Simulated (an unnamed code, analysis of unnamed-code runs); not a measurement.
# Li_i (8-fold void) (+1) in a 54-atom cell of LiBr (Fm-3m)

Aim: the structure, spin and electronic states of Li_i (8-fold void) in LiBr (Fm-3m) with charge +1. The model is a cell of 54 host atoms with 1 Li put in.

Program: the unnamed code. Level of theory: plane-wave PAW DFT, PBE; relaxation and single points of a defect supercell at fixed charge in a uniform background. Results are calculated unless marked as measured.

## (1) Set-up

The cell holds 55 atoms: 28 Li and 27 Br. Its edges and angles: a = 11.686 Å, b = 11.686 Å, c = 11.686 Å, α = 60.0°, β = 60.0°, γ = 60.0°. It derives from LiBr (space group Fm-3m). Nearest the centre at fractional (0.917, 0.250, 0.250): Li55 at 0.00 Å, Li9 at 2.39 Å, Br2 at 2.39 Å, Li3 at 2.39 Å, Br40 at 2.39 Å, Br44 at 2.39 Å, Li7 at 2.39 Å, Li45 at 2.39 Å. The cell carries charge +1.

Known beforehand: the electronic dielectric constant, 3.56, and the static one, 12.63, from a response run on this crystal (DFPT, PBEsol) at that run's own cell.

The cell's shortest repeat is 11.7 Å.

## (2) Geometry, PBE

Each atom starts 0.05 Å or so off its site in a random direction: a symmetric start keeps its symmetry, and would miss off-centre moves and Jahn–Teller distortions. Forces are taken at the zone centre alone. The cell holds 1 electron fewer than the neutral one, with a uniform background that keeps it neutral on the whole.

File qp1.relax_smeared/input.yaml:

```yaml
crystal:
  lattice:
    - [0.0, 8.26332067, 8.26332067]
    - [8.26332067, 0.0, 8.26332067]
    - [8.26332067, 8.26332067, 0.0]
  atoms:
    - { symbol: Li, position: [0.0, 0.0, 0.0] }
    - { symbol: Br, position: [0.16666667, 0.16666667, 0.16666667] }
    - { symbol: Li, position: [0.0, 0.0, 0.33333333] }
    - { symbol: Br, position: [0.16666667, 0.16666667, 0.5] }
    - { symbol: Li, position: [0.0, 0.0, 0.66666667] }
    - { symbol: Br, position: [0.16666667, 0.16666667, 0.83333333] }
    - { symbol: Li, position: [0.0, 0.33333333, 0.0] }
    - { symbol: Br, position: [0.16666667, 0.5, 0.16666667] }
    - { symbol: Li, position: [0.0, 0.33333333, 0.33333333] }
    - { symbol: Br, position: [0.16666667, 0.5, 0.5] }
    - { symbol: Li, position: [0.0, 0.33333333, 0.66666667] }
    - { symbol: Br, position: [0.16666667, 0.5, 0.83333333] }
    - { symbol: Li, position: [0.0, 0.66666667, 0.0] }
    - { symbol: Br, position: [0.16666667, 0.83333333, 0.16666667] }
    - { symbol: Li, position: [0.0, 0.66666667, 0.33333333] }
    - { symbol: Br, position: [0.16666667, 0.83333333, 0.5] }
    - { symbol: Li, position: [0.0, 0.66666667, 0.66666667] }
    - { symbol: Br, position: [0.16666667, 0.83333333, 0.83333333] }
    - { symbol: Li, position: [0.33333333, 0.0, 0.0] }
    - { symbol: Br, position: [0.5, 0.16666667, 0.16666667] }
    - { symbol: Li, position: [0.33333333, 0.0, 0.33333333] }
    - { symbol: Br, position: [0.5, 0.16666667, 0.5] }
    - { symbol: Li, position: [0.33333333, 0.0, 0.66666667] }
    - { symbol: Br, position: [0.5, 0.16666667, 0.83333333] }
    - { symbol: Li, position: [0.33333333, 0.33333333, 0.0] }
    - { symbol: Br, position: [0.5, 0.5, 0.16666667] }
    - { symbol: Li, position: [0.33333333, 0.33333333, 0.33333333] }
    - { symbol: Br, position: [0.5, 0.5, 0.5] }
    - { symbol: Li, position: [0.33333333, 0.33333333, 0.66666667] }
    - { symbol: Br, position: [0.5, 0.5, 0.83333333] }
    - { symbol: Li, position: [0.33333333, 0.66666667, 0.0] }
    - { symbol: Br, position: [0.5, 0.83333333, 0.16666667] }
    - { symbol: Li, position: [0.33333333, 0.66666667, 0.33333333] }
    - { symbol: Br, position: [0.5, 0.83333333, 0.5] }
    - { symbol: Li, position: [0.33333333, 0.66666667, 0.66666667] }
    - { symbol: Br, position: [0.5, 0.83333333, 0.83333333] }
    - { symbol: Li, position: [0.66666667, 0.0, 0.0] }
    - { symbol: Br, position: [0.83333333, 0.16666667, 0.16666667] }
    - { symbol: Li, position: [0.66666667, 0.0, 0.33333333] }
    - { symbol: Br, position: [0.83333333, 0.16666667, 0.5] }
    - { symbol: Li, position: [0.66666667, 0.0, 0.66666667] }
    - { symbol: Br, position: [0.83333333, 0.16666667, 0.83333333] }
    - { symbol: Li, position: [0.66666667, 0.33333333, 0.0] }
    - { symbol: Br, position: [0.83333333, 0.5, 0.16666667] }
    - { symbol: Li, position: [0.66666667, 0.33333333, 0.33333333] }
    - { symbol: Br, position: [0.83333333, 0.5, 0.5] }
    - { symbol: Li, position: [0.66666667, 0.33333333, 0.66666667] }
    - { symbol: Br, position: [0.83333333, 0.5, 0.83333333] }
    - { symbol: Li, position: [0.66666667, 0.66666667, 0.0] }
    - { symbol: Br, position: [0.83333333, 0.83333333, 0.16666667] }
    - { symbol: Li, position: [0.66666667, 0.66666667, 0.33333333] }
    - { symbol: Br, position: [0.83333333, 0.83333333, 0.5] }
    - { symbol: Li, position: [0.66666667, 0.66666667, 0.66666667] }
    - { symbol: Br, position: [0.83333333, 0.83333333, 0.83333333] }
    - { symbol: Li, position: [0.916667, 0.25, 0.25] }
  host:
    repeats: [3, 3, 3]
    atoms:
      - { symbol: Li, position: [0.0, 0.0, 0.0] }
      - { symbol: Br, position: [0.5, 0.5, 0.5] }
total_charge: 1
basis:
  ecutwfc: 420
  xc_grid: 2
hamiltonian:
  xc: pbe
kpoints:
  mp_grid: { grid: [1, 1, 1] }
scf:
  occupations: { method: fermi_dirac, width: 0.01 }
  max_iter: 100
output:
  forces: true
  charged_corrections:
    epsilon: 3.56
    static_epsilon: 12.63
    defect_position: [0.916667, 0.25, 0.25]
relax:
  f_tol: 0.01
  max_steps: 80
  random_displacement: { amplitude: 0.05, seed: 5786 }
checkpoint:
  write: "../qp1.relax_smeared.run"
  compress: false
  write_wavefunctions: true
  write_every: 100000
```

Launch:

```sh
$ dft run input.yaml --threads 4 --pin off --max-ram 7536MiB --backend cpu --events-out ev --progress --plain --runs-dir out
```

Numbers of over 12 decimals in the logs are rounded to 6 here.

The log of the run:

```text
[... repeated set-up lines and file paths are left out, and long positions are rounded to six places ...]
Engine: dft, x86_64-unknown-linux-gnu
Pseudopotentials: kind: paw
Pseudopotential: Li, paw, valence charge 3, recommended cutoff 420 eV (normal), Li.paw
Pseudopotential: Br, paw, valence charge 7, recommended cutoff 420 eV (normal), Br.paw
Functional definition: PBE
  parameter kappa = 0.804
  parameter beta = 0.066725
  exchange = pbe_x(kappa = kappa, mu = beta*pi^2/3)
  correlation = pbe_c(beta = beta)
Crystal: 55 atoms, lattice volume = 1128.480 Å³
Basis set: ecut = 420 eV, 22123 PW (Γ), exchange–correlation on 160×160×160 points (8 copies of the dense FFT grid, shifted against one another)
Bands: 191, of which v1, the nominal top of the filled ones, is band 136 counted from 1 (135 counted from 0)
Symmetry: 1 space group operations
k-points: 1
Non-local potential: Li, projectors of the file, l = 0: 3, l = 1: 2, l = 2: 1
Non-local potential: Br, projectors of the file, l = 0: 2, l = 1: 2, l = 2: 2
PAW form: soft (Blöchl's): semilocal exchange-correlation on the pseudo side does not see the compensation charge
PAW one-centre angular grid: Li, 110 points (default); XC on 64 Gauss nodes
PAW one-centre angular grid: Br, 110 points (default); XC on 64 Gauss nodes
Initial density: superposition of atomic densities (neutral atoms scaled as one to the charged cell's electrons: chi_scale 0, normalization atom), corrected by the library's trained network
Initial wavefunctions: pseudopotential atomic-orbital guess
Functional: x = pbe(κ = 0.804, μ = 0.219515), c = pbe(β = 0.066725)
SCF iter   1: F=—  HF=-80962.664095 eV  |F-HF|=—  |Δ(HF+E_count)|=         —  Δρ=2.62e-3  dr2=9.95e-2  ethr=1.77e-3  ⟨swp⟩=9.0  Hψ=911  notcnv=0  defer=32
preconditioner: auto → Resta (q_TF=auto, 2.152 Å⁻¹)  ε∞=2.9  [insulator: Δε(μ)=4.638 eV  Ē_g=11.839 eV  σ=0.010 eV  W_gap=1.00  n_scr=180 (ndim 8)  ℏωp=16.2 eV  f_vac=0.000  D(μ)=0.00/eV (n_scr^D=0)  ε∞_Penn≈2.9]
SCF iter   2: F=—  HF=-80962.642732 eV  |F-HF|=—  |Δ(HF+E_count)|=   2.14e-2  Δρ=1.16e-3  dr2=1.75e-2  ethr=3.66e-5  ⟨swp⟩=3.0  Hψ=316  notcnv=0  defer=50
SCF iter   3: F=—  HF=-80962.640715 eV  |F-HF|=—  |Δ(HF+E_count)|=   2.02e-3  Δρ=2.58e-4  dr2=9.07e-4  ethr=6.43e-6  ⟨swp⟩=2.0  Hψ=242  notcnv=0  defer=50
SCF iter   4: F=—  HF=-80962.642200 eV  |F-HF|=—  |Δ(HF+E_count)|=   1.48e-3  Δρ=4.65e-5  dr2=2.22e-5  ethr=3.34e-7  ⟨swp⟩=2.0  Hψ=249  notcnv=0  defer=50
iter 5 did not close the SCF: its close was put off for the readings that it lacked (scf_convergence_deferred on its scf_iter line)
SCF iter   5: F=-80962.642235 eV  HF=-80962.642234 eV  |F-HF|=9.01e-7  |Δ(HF+E_count)|=   3.41e-5  Δρ=9.90e-6  dr2=1.53e-6  ethr=8.17e-9  ⟨swp⟩=2.0  Hψ=244  notcnv=0  defer=50
SCF iter   6: F=-80962.642235 eV  HF=-80962.642235 eV  |F-HF|=2.27e-8  |Δ(HF+E_count)|=   1.54e-6  Δρ=1.94e-6  dr2=5.96e-8  ethr=5.63e-10  ⟨swp⟩=2.0  Hψ=580  notcnv=0
SCF 1 converged in 6 iterations: F = -80962.642235 eV  dr2 = 5.96e-8
  greatest PAW one-centre occupation: 1.000 electrons in one spin orbital (limit 2), on the Li atom at site 54 (counted from 0), in its partial waves of l = 0
relax step   1: F+E_penalty+E_count = -80962.64223527 eV  Δ(F+E_penalty+E_count) = +0.000e0 eV  max|allowed force component| = 7.311e-1 eV/Å  Δτ_max = 0.0000 Å  (6 SCF iters, dr2 threshold 2.50e-6 eV, accepted)
[... the SCF cycles and remarks between the steps are left out from here to the last step ...]
relax step   2: F+E_penalty+E_count = -80963.49162602 eV  Δ(F+E_penalty+E_count) = -8.494e-1 eV  max|allowed force component| = 3.246e-1 eV/Å  Δτ_max = 0.1950 Å  (5 SCF iters, dr2 threshold 3.34e-5 eV, accepted)
relax step   3: F+E_penalty+E_count = -80963.74090312 eV  Δ(F+E_penalty+E_count) = -2.493e-1 eV  max|allowed force component| = 1.005e-1 eV/Å  Δτ_max = 0.2000 Å  (5 SCF iters, dr2 threshold 6.59e-6 eV, accepted)
relax step   4: F+E_penalty+E_count = -80963.77617537 eV  Δ(F+E_penalty+E_count) = -3.527e-2 eV  max|allowed force component| = 7.124e-3 eV/Å  Δτ_max = 0.1167 Å  (6 SCF iters, dr2 threshold 9.68e-7 eV, accepted)
iter 1 solved again at ethr=1.96e-11 eV; its pass at ethr=3.10e-3 eV (dr2=5.34e-8 eV) is discarded
SCF iter   1: F=—  HF=-80963.776184 eV  |F-HF|=—  |Δ(HF+E_count)|=         —  Δρ=2.18e-6  dr2=5.56e-8  ethr=1.96e-11  ⟨swp⟩=2.0  Hψ=600  notcnv=0  defer=46
SCF iter   2: F=-80963.776175 eV  HF=-80963.776175 eV  |F-HF|=1.84e-8  |Δ(HF+E_count)|=   8.93e-6  Δρ=1.10e-6  dr2=1.70e-8  ethr=1.96e-11  ⟨swp⟩=4.0  Hψ=599  notcnv=0
SCF 5 converged in 2 iterations: F = -80963.776175 eV  dr2 = 1.70e-8
relax step   5: F+E_penalty+E_count = -80963.77617538 eV  Δ(F+E_penalty+E_count) = -3.987e-9 eV  max|allowed force component| = 7.111e-3 eV/Å  Δτ_max = 0.0000 Å  (2 SCF iters, accepted)
NSCF: frozen V_eff on 1 k-points
the band table was solved once a step of the walk had ended and its energy, with any forces and stress, was formed, with the checks that follow a solve (1117 applications of the Hamiltonian). They found nothing against the state; [...]
SCF converged after 2 iterations
Free energy (F): -80963.776175 eV
Harris-Foulkes:  -80963.776175 eV  (|F-HF|=1.84e-8)
Internal energy: -80963.776175 eV  (E = F + TS)
E sigma→0 (E₀):  -80963.776175 eV
Fermi energy:    4.551151 eV
--- Per-component energies (eV) ---
  E_band       = -2826.680897
  E_kinetic    = 4229.977441
  E_local      = -8570.790191  (includes V_loc(G=0)·N_el)
  E_nonlocal   = 968.087965
  E_hartree    = 2210.519508
  E_xc         = -7459.597214
  E_vxc        = -3205.887537  (∫ρ·V_xc dr)
  E_paw        = -61246.013392  (= ΣΔE_a)
  E_vpaw       = -669.107979  (= ΣTr[D̂ρ^β])
  E_aug_tail   = 0.000174  (compensation charges beyond the density's cutoff)
  E_ewald      = -11095.960466
  E_smearing   = -0.000000  (= −TS)
  E_closure    = -0.000000  (closes the sum)
  E_deformation_potential = 10.667075  (in the stress; not in F)
  Σ components = -80963.776175   (vs F -80963.776175, Δ=0.00e0)
--- Forces (eV/Å), atoms counted from 1 ---
  atom   1  Li     0.00211231     0.00071031    -0.00097072
  atom   2  Br    -0.00200335     0.00384970     0.00488014
  atom   3  Li     0.00649025    -0.00367990     0.00497542
  [... 3 atoms left out ...]
  atom   7  Li     0.00610589     0.00457133    -0.00445619
  [... 1 atom left out ...]
  atom   9  Li    -0.00408653    -0.00365946    -0.00425940
  [... 15 atoms left out ...]
  atom  25  Li    -0.00317133     0.00064087    -0.00356335
  [... 12 atoms left out ...]
  atom  38  Br    -0.00178576    -0.00508125    -0.00455038
  [... 1 atom left out ...]
  atom  40  Br     0.00415781     0.00491920    -0.00351767
  [... 3 atoms left out ...]
  atom  44  Br     0.00436033    -0.00503269     0.00356815
  atom  45  Li    -0.00634934     0.00366026     0.00629647
  [... 9 atoms left out ...]
  atom  55  Li    -0.00112544     0.00049367    -0.00111415
  max |Σ_I F_I| component: 6.34e-6 eV/Å
--- Charged-cell corrections in eV (Makov–Payne, q = +1.000 e, ε = 12.630) ---
  F (periodic)     = -80963.776175  (uncorrected; the corrections below are reported, never added to it)
  E_corr1          = +0.158147  (monopole, q²α_M/2εL)
  F Makov-Payne    = -80963.618029  (F + E_corr1; no measured alignment; for a localised charge, not one spread in a band: unchecked)
  no potential alignment in this run, which stands beside a crystal: run the host's input off dft write-host-input, and read the two finished runs by dft place-levels (neither reads a slab, a wire or a sheet, whose cell leaves a vacuum)
--- Band table (eV) ---
  k-point 0: bands = ["-42.3698", "-42.3687", "-42.3682", "-42.3682", [... 183 left out ...] "11.1876", "11.3828", "11.3860", "11.3880"]
--- Relaxed structure (5 steps of the walk, 5 accepted, 0 SCFs on fresh bases) ---
  F+E_penalty+E_count = -80963.77617538 eV   max|allowed force component| = 7.111e-3 eV/Å
  atoms:
    - { symbol: Li, position: [0.000186, -0.002252, -0.002375] }
    - { symbol: Br, position: [0.168254, 0.165720, 0.165769] }
    - { symbol: Li, position: [0.016232, -0.048888, 0.348536] }
    [... 3 atoms left out ...]
    - { symbol: Li, position: [0.016666, 0.348866, -0.048828] }
    [... 1 atom left out ...]
    - { symbol: Li, position: [0.015121, 0.350317, 0.349866] }
    [... 15 atoms left out ...]
    - { symbol: Li, position: [0.336970, 0.334091, -0.001978] }
    [... 12 atoms left out ...]
    - { symbol: Br, position: [0.833275, 0.165334, 0.166145] }
    [... 1 atom left out ...]
    - { symbol: Br, position: [0.831590, 0.166918, 0.501934] }
    [... 3 atoms left out ...]
    - { symbol: Br, position: [0.832637, 0.501911, 0.166676] }
    - { symbol: Li, position: [0.617324, 0.349382, 0.351088] }
    [... 9 atoms left out ...]
    - { symbol: Li, position: [0.916383, 0.250123, 0.250082] }
```

Elapsed: 6.7 s, on 4 threads of AMD EPYC 9R45 (Zen 5), shared host; peak memory 1.1 GiB.

The steps of the relaxation:

| step | energy less that of the first step (eV) | largest force component (eV/Å) |
| --- | --- | --- |
| 1 | 0.0000 | 0.7311 |
| 2 | -0.8494 | 0.3246 |
| 3 | -1.0987 | 0.1005 |
| 4 | -1.1339 | 0.0071 |
| 5 | -1.1339 | 0.0071 |

The atoms that moved most (Å, from the sites as typed, ahead of the random displacement, the mean shift of all atoms taken out):

| atom | dx | dy | dz | length |
| --- | --- | --- | --- | --- |
| Li45 | 0.278 | -0.259 | -0.273 | 0.468 |
| Li7 | -0.276 | -0.264 | 0.269 | 0.467 |
| Li3 | -0.280 | 0.261 | -0.267 | 0.467 |
| Li9 | 0.276 | 0.263 | 0.268 | 0.466 |
| Li19 | -0.042 | 0.014 | 0.015 | 0.047 |
| Li47 | 0.042 | 0.014 | -0.015 | 0.047 |
| Li51 | 0.041 | -0.016 | 0.015 | 0.047 |
| Li1 | -0.040 | -0.017 | -0.015 | 0.045 |

The largest force component ends at 0.0071 eV/Å, within the tolerance of 0.01 eV/Å. The energy fell by 1.13 eV, counted from the randomly displaced start.

Neighbours of Li55 at the end:

| atom | distance (Å) |
| --- | --- |
| Br44 | 2.402 |
| Br38 | 2.403 |
| Br40 | 2.403 |
| Br2 | 2.403 |
| Li9 | 2.850 |
| Li7 | 2.852 |
| Li3 | 2.853 |
| Li45 | 2.854 |

(Continued in part 2 of 2.)

[Logs are printed without paths, hosts, clocks, repeated set-up lines and the standing remarks that a program may print on its own settings, such as how far it seeks lower states.]

[Hosts, paths, dates, database ids (printed as entryN), source tags and the programs' standing remarks are cut or masked in the printed files.]

[A defect's name tells the site on which it was built; relaxed atoms can leave that site.]

[For some hosts the program warned that the k-mesh of the response run may be too coarse for force constants and the static dielectric constant; such warnings are not shown here.]
